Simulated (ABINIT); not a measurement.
# How the form of the self-energy moves the gap of PbI2 (P-3m1)

Wanted: the gap of PbI2 (P-3m1) under several approximations, with cost.

Method: PBE and many-body steps on it, plane waves, in ABINIT 10.8.3.

## (1) Starting point

The structure is trigonal, space group P-3m1 (No. 164). The conventional cell has a = 4.555 Å, b = 4.555 Å, c = 6.977 Å, α = 90.00°, β = 90.00°, γ = 120.00°. Nearest to Pb lie 6 I at 3.21 Å. Nearest to I lie 3 Pb at 3.21 Å. Farther neighbours and most contacts between anions are not listed.

Coordinates:

```cif
data_structure
_symmetry_space_group_name_H-M 'P 1'
_symmetry_Int_Tables_number 1
_cell_length_a 4.5550
_cell_length_b 4.5550
_cell_length_c 6.9770
_cell_angle_alpha 90.000
_cell_angle_beta 90.000
_cell_angle_gamma 120.000
_cell_volume 125.36
loop_
_atom_site_label
_atom_site_type_symbol
_atom_site_fract_x
_atom_site_fract_y
_atom_site_fract_z
_atom_site_occupancy
Pb1 Pb 0.00000 0.00000 0.00000 1
I2 I 0.33333 0.66667 0.26500 1
I3 I 0.66667 0.33333 0.73500 1
```

The cell and positions come from the Crystallography Open Database and are kept as given unless a step says otherwise. Spin-orbit coupling is left out unless a step names it.

## (2) Empty states on the mesh, 3×3×2 mesh, 184 bands

This step: ABINIT 10.8.3; DFT, PBE, plane waves, norm-conserving pseudopotentials.

The sums over transitions need many empty states on a uniform mesh; this step solves for them.

The input, run.abi:

```
acell 3*1.0 Angstrom
rprim 
  4.554999999978 0.000000000005 0.000000000000
  -2.277499999993 3.944745714217 0.000000000000
  0.000000000000 0.000000000000 6.977000000000
ntypat 2
znucl 82 53
natom 3
typat 1 2 2
xred 
  0.000000000000 0.000000000000 0.000000000000
  0.333333333333 0.666666666667 0.265000000000
  0.666666666667 0.333333333333 0.735000000000
pp_dirpath "pseudos"
pseudos "Pb.upf, I.upf"
ecut 34
ngkpt 3 3 2
nshiftk 1
shiftk 0 0 0
kptopt 1
chksymbreak 0
iscf -2
irdden 1
istwfk *1
nband 184
nbdbuf 16
tolwfr 1e-09
nstep 60
prtvol 0
indata_prefix "in"
outdata_prefix "out"
tmpdata_prefix "tmp"
```

Command:

```console
> OMP_NUM_THREADS=1 mpirun -n 4 abinit run.abi > log
```

Numbers of over 12 decimals in the logs are rounded to 6 here.

The program printed:

```text
.Version 10.8.3 of ABINIT. v10.8.2 released Aug 2026.

 Symmetries : space group P-3 m 1 (#164); Bravais hP (primitive hexag.)
[... echo of the input left out ...]
== DATASET  1 ==================================================================
-   mpi_nproc: 4, omp_nthreads: 1 (-1 if OMP is not activated)

--- !DatasetInfo
iteration_state: {dtset: 1, }
dimensions: {natom: 3, nkpt: 6, mband: 184, nsppol: 1, nspinor: 1, nspden: 1, mpw: 8051, }
cutoff_energies: {ecut:  34.0, pawecutdg:  -1.0, }
[...]
2.12904    2.13631    2.13631    2.18482    2.18482    2.19967    2.19967    2.20526
   2.20526    2.23108    2.24352    2.27998    2.31585    2.31625    2.31698    2.33050
 prteigrs : prtvol=0 or 1, do not print more k-points.

== END DATASET(S) ==============================================================
================================================================================

 -outvars: echo values of variables after computation  --------
            nband         184
             nkpt           6
          spgroup         164
 [... the other variables as echoed above ...]

 Calculation completed.
```

Wall time 2.5 min (4 MPI ranks of Arm Neoverse V1, shared host); peak memory 0.47 GiB.

This step gave:

* gap: 2.234 eV
* k of the valence top: 0, 0, 0.5
* k of the conduction bottom: 0, 0, 0.5
* least direct gap: 2.234 eV
* k points computed: 6
* lowest point of the top converged band, above the valence top: 52.3068 eV

On this mesh the gap is 2.234 eV.

The density comes from a self-consistent run that is not shown.

## (3) Screening, 3×3×2 mesh, 168 bands, screening to 122.5 eV

The RPA dielectric matrix is built and inverted for each q.

This step: RPA screening on PBE, plane waves, norm-conserving pseudopotentials.

Edit run.abi of step 2 so:

```diff
@@ -21,10 +21,11 @@
 chksymbreak 0
-iscf -2
-irdden 1
 istwfk *1
-nband 184
-nbdbuf 16
-tolwfr 1e-09
-nstep 60
-prtvol 0
+occopt 1
+irdwfk 1
+optdriver 3
+nband 168
+ecuteps 4.5
+inclvkb 2
+awtr 1
+symchi 1
 indata_prefix "in"
```

The program printed:

```text
.Version 10.8.3 of ABINIT. v10.8.2 released Aug 2026.

 Symmetries : space group P-3 m 1 (#164); Bravais hP (primitive hexag.)
[... echo of the input left out ...]
== DATASET  1 ==================================================================
-   mpi_nproc: 4, omp_nthreads: 1 (-1 if OMP is not activated)

--- !DatasetInfo
iteration_state: {dtset: 1, }
dimensions: {natom: 3, nkpt: 6, mband: 168, nsppol: 1, nspinor: 1, nspden: 1, mpw: 8051, }
cutoff_energies: {ecut:  34.0, pawecutdg:  -1.0, }
electrons: {nelect:   7.20000000E+01, charge:   0.00000000E+00, occopt:   1.00000000E+00, tsmear:   1.00000000E-02, }

 SCREENING: Calculation of the susceptibility and dielectric matrices

 Based on a program developped by R.W. Godby, V. Olevano, G. Onida, and L. Reining.
 Incorporated in ABINIT by V. Olevano, G.-M. Rignanese, and M. Torrent.
.Using double precision arithmetic ; gwpc =  8

[... cell and pseudopotentials left out ...]
--------------------------------------------------------------------------------

 ==== K-mesh for the wavefunctions ====
 Number of points in the irreducible wedge :     6
[... list of points left out ...]
 Together with 12 symmetry operations and time-reversal symmetry
 yields    18 points in the full Brillouin Zone.

 ==== Q-mesh for the screening function ====
 Number of points in the irreducible wedge :     6
[... list of points left out ...]
 Together with 12 symmetry operations and time-reversal symmetry
 yields    18 points in the full Brillouin Zone.

 setmesh: FFT mesh size selected  =    27x   27x   48
          total number of points  =        34992

 vcoul_init : cutoff-mode = AUXILIARY_FUNCTION
 q-points for optical limit:   1
     1)      0.000010    0.000020    0.000030

- screening: taking advantage of time-reversal symmetry
- Maximum band index for partially occupied states nbvw = 36
- Remaining bands to be divided among processors   nbcw = 132
- Number of bands treated by each node ~33

 Number of electrons calculated from density =   72.0000; Expected =   72.0000
 average of density, n =  0.085106
 r_s =    1.4103
 omega_plasma =   28.1407 [eV]

 calculating chi0 at frequencies [eV] :
  1    0.000000E+00    0.000000E+00
  2    0.000000E+00    2.814074E+01

--------------------------------------------------------------------------------
  q-point number  1        q = ( 0.000000, 0.000000, 0.000000) [r.l.u.]
--------------------------------------------------------------------------------
[... chi0 elements left out ...]
 For q-point:  0.000010 0.000020 0.000030
  dielectric constant =   6.0870
  dielectric constant without local fields =   7.5529

  Average fulfillment of the sum rule on Im[epsilon] for q-point    1 :     61.25  [%]
[... wings left out ...]
  q-point number  2        q = ( 0.333333, 0.000000, 0.000000) [r.l.u.]
--------------------------------------------------------------------------------
[... chi0 elements left out ...]
  Average fulfillment of the sum rule on Im[epsilon] for q-point    2 :     66.34  [%]

 [... 4 further q-points ...]
```

The job ended after 2.1 min (4 MPI ranks; peak memory 1.6 GiB).

Numbers from this step:

```yaml
eps_infinity_with_local_fields_on_this_mesh_along_the_program_s_q_direction: 6.087
the_same_without_local_fields: 7.553
plasma_frequency: 28.14 eV
plane_waves_in_the_screening_matrix: 391
```

Local fields lower ε∞ by 19 %. On a Γ-centred mesh this coarse the value itself is usually too large, while a short band sum pulls it down.

## (4) G0W0, Godby-Needs plasmon pole

The self-energy is evaluated for the states that the input lists, and the levels follow from it, in one-shot runs by the linearised quasiparticle equation.

This step: G0W0 on PBE, plane waves, norm-conserving pseudopotentials.

Edit run.abi of step 3 so:

```diff
@@ -24,8 +24,17 @@
 irdwfk 1
-optdriver 3
+optdriver 4
 nband 168
+gwcalctyp 0
+ecutsigx 34
+symsigma 1
+nkptgw 2
+kptgw 
+  0.0000000000 0.0000000000 0.5000000000
+  0.0000000000 0.0000000000 0.0000000000
+bdgw 
+  34 39
+  34 39
 ecuteps 4.5
-inclvkb 2
-awtr 1
-symchi 1
+irdscr 1
+ppmodel 1
 indata_prefix "in"
```

The program printed:

```text
.Version 10.8.3 of ABINIT. v10.8.2 released Aug 2026.

 Symmetries : space group P-3 m 1 (#164); Bravais hP (primitive hexag.)
[... echo of the input left out ...]
== DATASET  1 ==================================================================
-   mpi_nproc: 4, omp_nthreads: 1 (-1 if OMP is not activated)

--- !DatasetInfo
iteration_state: {dtset: 1, }
dimensions: {natom: 3, nkpt: 6, mband: 168, nsppol: 1, nspinor: 1, nspden: 1, mpw: 8051, }
cutoff_energies: {ecut:  34.0, pawecutdg:  -1.0, }
electrons: {nelect:   7.20000000E+01, charge:   0.00000000E+00, occopt:   1.00000000E+00, tsmear:   1.00000000E-02, }

 SIGMA: Calculation of the GW corrections

 Based on a program developped by R.W. Godby, V. Olevano, G. Onida, and L. Reining.
 Incorporated in ABINIT by V. Olevano, G.-M. Rignanese, and M. Torrent.
.Using double precision arithmetic ; gwpc =  8

[... cell and pseudopotentials left out ...]
--------------------------------------------------------------------------------

 ==== K-mesh for the wavefunctions ====
 Number of points in the irreducible wedge :     6
[... list of points left out ...]
 Together with 12 symmetry operations and time-reversal symmetry
 yields    18 points in the full Brillouin Zone.

 ==== Q-mesh for screening function ====
 Number of points in the irreducible wedge :     6
[... list of points left out ...]
 Together with 12 symmetry operations and time-reversal symmetry
 yields    18 points in the full Brillouin Zone.

 vcoul_init : cutoff-mode = AUXILIARY_FUNCTION
 q-points for optical limit:   1
     1)      0.000010    0.000020    0.000030
 setmesh: FFT mesh size selected  =    40x   40x   72
          total number of points  =       115200

 Number of electrons calculated from density =   72.0000; Expected =   72.0000
 average of density, n =  0.085106
 r_s =    1.4103
 omega_plasma =   28.1407 [eV]

 === KS Band Gaps ===
  >>>> For spin  1
   Minimum direct gap =   2.2338 [eV], located at k-point      :   0.0000  0.0000  0.5000
   Fundamental gap    =   2.2338 [eV], Top of valence bands at :   0.0000  0.0000  0.5000
                                       Bottom of conduction at :   0.0000  0.0000  0.5000
 SIGMA fundamental parameters:
 PLASMON POLE MODEL  1
 number of plane-waves for SigmaX                 8051
 number of plane-waves for SigmaC and W            391
 number of plane-waves for wavefunctions          8051
 number of bands                                   168
 number of independent spin polarizations            1
 number of spinorial components                      1
 number of k-points in IBZ                           6
 number of q-points in IBZ                           6
 number of symmetry operations                      12
 number of k-points in BZ                           18
 number of q-points in BZ                           18
 number of frequencies for dSigma/dE                 9
 frequency step for dSigma/dE [eV]                0.25
 number of omega for Sigma on real axis              0
 max omega for Sigma on real axis  [eV]           0.00
 zcut for avoiding poles [eV]                     0.10

 EPSILON^-1 parameters (SCR file):
 dimension of the eps^-1 matrix on file            391
 dimension of the eps^-1 matrix used               391
 number of plane-waves for wavefunctions          8051
 number of bands                                   168
 number of q-points in IBZ                           6
 number of frequencies                               2
 number of real frequencies                          1
 number of imag frequencies                          1

 matrix elements of self-energy operator (all in [eV])

 Perturbative Calculation

--- !SelfEnergy_ee
iteration_state: {dtset: 1, }
kpoint     : [   0.000,    0.000,    0.500, ]
spin       : 1
KS_gap     :    2.234
QP_gap     :    3.023
Delta_QP_KS:    0.789
data: !SigmaeeData |
     Band     E0 <VxcDFT>   SigX SigC(E0)      Z dSigC/dE  Sig(E)    E-E0       E
       34   3.214 -13.619 -16.284   1.969   0.797  -0.254 -14.174  -0.555   2.659
       35   3.214 -13.619 -16.284   1.969   0.797  -0.254 -14.174  -0.555   2.659
       36   3.966 -13.941 -15.803   1.401   0.805  -0.243 -14.312  -0.371   3.595
       37   6.200  -9.978  -6.277  -3.195   0.826  -0.211  -9.560   0.418   6.618
       38   7.163 -10.948  -7.106  -3.149   0.820  -0.219 -10.380   0.568   7.731
       39   7.163 -10.948  -7.106  -3.149   0.820  -0.219 -10.380   0.568   7.731

--- !SelfEnergy_ee
iteration_state: {dtset: 1, }
kpoint     : [   0.000,    0.000,    0.000, ]
spin       : 1
KS_gap     :    3.192
QP_gap     :    4.126
Delta_QP_KS:    0.935
data: !SigmaeeData |
     Band     E0 <VxcDFT>   SigX SigC(E0)      Z dSigC/dE  Sig(E)    E-E0       E
[...]
37   6.445 -10.167  -6.467  -3.161   0.823  -0.215  -9.723   0.444   6.889
       38   7.346 -11.220  -7.300  -3.186   0.819  -0.222 -10.619   0.601   7.948
       39   7.346 -11.220  -7.300  -3.186   0.819  -0.222 -10.619   0.601   7.948

== END DATASET(S) ==============================================================
================================================================================

 -outvars: echo values of variables after computation  --------
           etotal      0.0000000000E+00
            nband         168
             nkpt           6
          spgroup         164
 [... the other variables as echoed above ...]

 Calculation completed.
```

Wall time 30 s (4 MPI ranks); peak memory 1.2 GiB; 1.9 min of CPU time.

This step gave:

```
G0W0 gap on the points computed              : 3.023 eV
starting gap on the mesh                     : 2.234 eV
k of the valence top                         : 0, 0, 0.5
k of the conduction bottom                   : 0, 0, 0.5
Z at the valence top                         : 0.805
Z at the conduction bottom                   : 0.826
least direct G0W0 gap on the computed points : 3.023 eV
```

The gap on the mesh goes from 2.23 eV to 3.02 eV, a correction of +0.79 eV.

## (5) G0W0, Hybertsen-Louie plasmon pole

Edit run.abi of step 4 so:

```diff
@@ -38,3 +38,3 @@
 irdscr 1
-ppmodel 1
+ppmodel 2
 indata_prefix "in"
```

The program printed:

```text
.Version 10.8.3 of ABINIT. v10.8.2 released Aug 2026.

 Symmetries : space group P-3 m 1 (#164); Bravais hP (primitive hexag.)
[... echo of the input left out ...]
== DATASET  1 ==================================================================
-   mpi_nproc: 4, omp_nthreads: 1 (-1 if OMP is not activated)

--- !DatasetInfo
iteration_state: {dtset: 1, }
dimensions: {natom: 3, nkpt: 6, mband: 168, nsppol: 1, nspinor: 1, nspden: 1, mpw: 8051, }
cutoff_energies: {ecut:  34.0, pawecutdg:  -1.0, }
electrons: {nelect:   7.20000000E+01, charge:   0.00000000E+00, occopt:   1.00000000E+00, tsmear:   1.00000000E-02, }

 SIGMA: Calculation of the GW corrections

 Based on a program developped by R.W. Godby, V. Olevano, G. Onida, and L. Reining.
 Incorporated in ABINIT by V. Olevano, G.-M. Rignanese, and M. Torrent.
.Using double precision arithmetic ; gwpc =  8

[... cell and pseudopotentials left out ...]
--------------------------------------------------------------------------------

 ==== K-mesh for the wavefunctions ====
 Number of points in the irreducible wedge :     6
[... list of points left out ...]
 Together with 12 symmetry operations and time-reversal symmetry
 yields    18 points in the full Brillouin Zone.

 ==== Q-mesh for screening function ====
 Number of points in the irreducible wedge :     6
[... list of points left out ...]
 Together with 12 symmetry operations and time-reversal symmetry
 yields    18 points in the full Brillouin Zone.

 vcoul_init : cutoff-mode = AUXILIARY_FUNCTION
 q-points for optical limit:   1
     1)      0.000010    0.000020    0.000030
 setmesh: FFT mesh size selected  =    40x   40x   72
          total number of points  =       115200

 Number of electrons calculated from density =   72.0000; Expected =   72.0000
[...]
number of omega for Sigma on real axis              0
 max omega for Sigma on real axis  [eV]           0.00
 zcut for avoiding poles [eV]                     0.10

 EPSILON^-1 parameters (SCR file):
 dimension of the eps^-1 matrix on file            391
 dimension of the eps^-1 matrix used               391
 number of plane-waves for wavefunctions          8051
 number of bands                                   168
 number of q-points in IBZ                           6
 number of frequencies                               2
 number of real frequencies                          1
 number of imag frequencies                          1

 matrix elements of self-energy operator (all in [eV])

 Perturbative Calculation

--- !SelfEnergy_ee
iteration_state: {dtset: 1, }
kpoint     : [   0.000,    0.000,    0.500, ]
spin       : 1
KS_gap     :    2.234
QP_gap     :    3.104
Delta_QP_KS:    0.870
data: !SigmaeeData |
     Band     E0 <VxcDFT>   SigX SigC(E0)      Z dSigC/dE  Sig(E)    E-E0       E
       34   3.214 -13.619 -16.284   1.572   0.870  -0.150 -14.570  -0.951   2.263
       35   3.214 -13.619 -16.284   1.572   0.870  -0.150 -14.570  -0.951   2.263
       36   3.966 -13.941 -15.803   1.046   0.873  -0.146 -14.653  -0.712   3.254
[...]
--- !SelfEnergy_ee
iteration_state: {dtset: 1, }
kpoint     : [   0.000,    0.000,    0.000, ]
spin       : 1
KS_gap     :    3.192
QP_gap     :    4.278
Delta_QP_KS:    1.086
data: !SigmaeeData |
     Band     E0 <VxcDFT>   SigX SigC(E0)      Z dSigC/dE  Sig(E)    E-E0       E
[...]
38   7.346 -11.220  -7.300  -3.480   0.879  -0.138 -10.833   0.387   7.734
       39   7.346 -11.220  -7.300  -3.480   0.879  -0.138 -10.833   0.387   7.734

== END DATASET(S) ==============================================================
================================================================================

 -outvars: echo values of variables after computation  --------
           etotal      0.0000000000E+00
            nband         168
             nkpt           6
          spgroup         164
 [... the other variables as echoed above ...]

 Calculation completed.
```

Wall time 30 s (4 MPI ranks); peak memory 1.2 GiB; 1.9 min of CPU time.

Numbers from this step:

| Property | Result |
| --- | --- |
| G0W0 gap on the points computed | 3.104 eV |
| starting gap on the mesh | 2.234 eV |
| k of the valence top | 0, 0, 0.5 |
| k of the conduction bottom | 0, 0, 0.5 |
| Z at the valence top | 0.873 |
| Z at the conduction bottom | 0.883 |
| least direct G0W0 gap on the computed points | 3.104 eV |

Against G0W0 in ABINIT (3×3×2 mesh, 168 bands, screening to 122.5 eV, Godby-Needs plasmon pole), the gap moves by +0.081 eV.

## (6) G0W0, von der Linden-Horsch plasmon pole

Edit run.abi of step 5 so:

```diff
@@ -38,3 +38,3 @@
 irdscr 1
-ppmodel 2
+ppmodel 3
 indata_prefix "in"
```

The program printed:

```text
.Version 10.8.3 of ABINIT. v10.8.2 released Aug 2026.

 Symmetries : space group P-3 m 1 (#164); Bravais hP (primitive hexag.)
[... echo of the input left out ...]
== DATASET  1 ==================================================================
-   mpi_nproc: 4, omp_nthreads: 1 (-1 if OMP is not activated)

--- !DatasetInfo
iteration_state: {dtset: 1, }
dimensions: {natom: 3, nkpt: 6, mband: 168, nsppol: 1, nspinor: 1, nspden: 1, mpw: 8051, }
cutoff_energies: {ecut:  34.0, pawecutdg:  -1.0, }
[...]
Band     E0 <VxcDFT>   SigX SigC(E0)      Z dSigC/dE  Sig(E)    E-E0       E
[...]
38   7.346 -11.220  -7.300  -3.557   0.900  -0.111 -10.893   0.327   7.673
       39   7.346 -11.220  -7.300  -3.557   0.900  -0.111 -10.893   0.327   7.673

== END DATASET(S) ==============================================================
================================================================================

 -outvars: echo values of variables after computation  --------
           etotal      0.0000000000E+00
            nband         168
             nkpt           6
          spgroup         164
 [... the other variables as echoed above ...]

 Calculation completed.
```

Elapsed: 19 s, on 4 MPI ranks; peak memory 1.2 GiB.

This step gave:

```
G0W0 gap on the points computed              : 3.136 eV
starting gap on the mesh                     : 2.234 eV
k of the valence top                         : 0, 0, 0.5
k of the conduction bottom                   : 0, 0, 0.5
least direct G0W0 gap on the computed points : 3.136 eV
```

Against G0W0 in ABINIT (3×3×2 mesh, 168 bands, screening to 122.5 eV, Godby-Needs plasmon pole), the gap moves by +0.113 eV.

(Part 1 of 2 ends here.)

[Paths, hosts, dates, memory and timing lines, banners, echoed tables and standing remarks are left out of the program output.]

[Logs are printed without paths, hosts, clocks, repeated set-up lines and the standing remarks that a program may print on its own settings, such as how far it seeks lower states.]

[Runs of the session that timed out or met a known fault of the program may be left out.]

[Hosts, paths, dates, database ids (printed as entryN), source tags and the programs' standing remarks are cut or masked in the printed files.]

[G0W0 gaps are taken among the corrected bands and points alone; a level outside them can change the order at an edge.]

[Where the unnamed code stands beside ABINIT at settings called matched, ABINIT's density can come from a denser mesh and the files from another edition; pairs whose starting gaps differed by over 0.03 eV were left out, so agreement reads better than it is.]
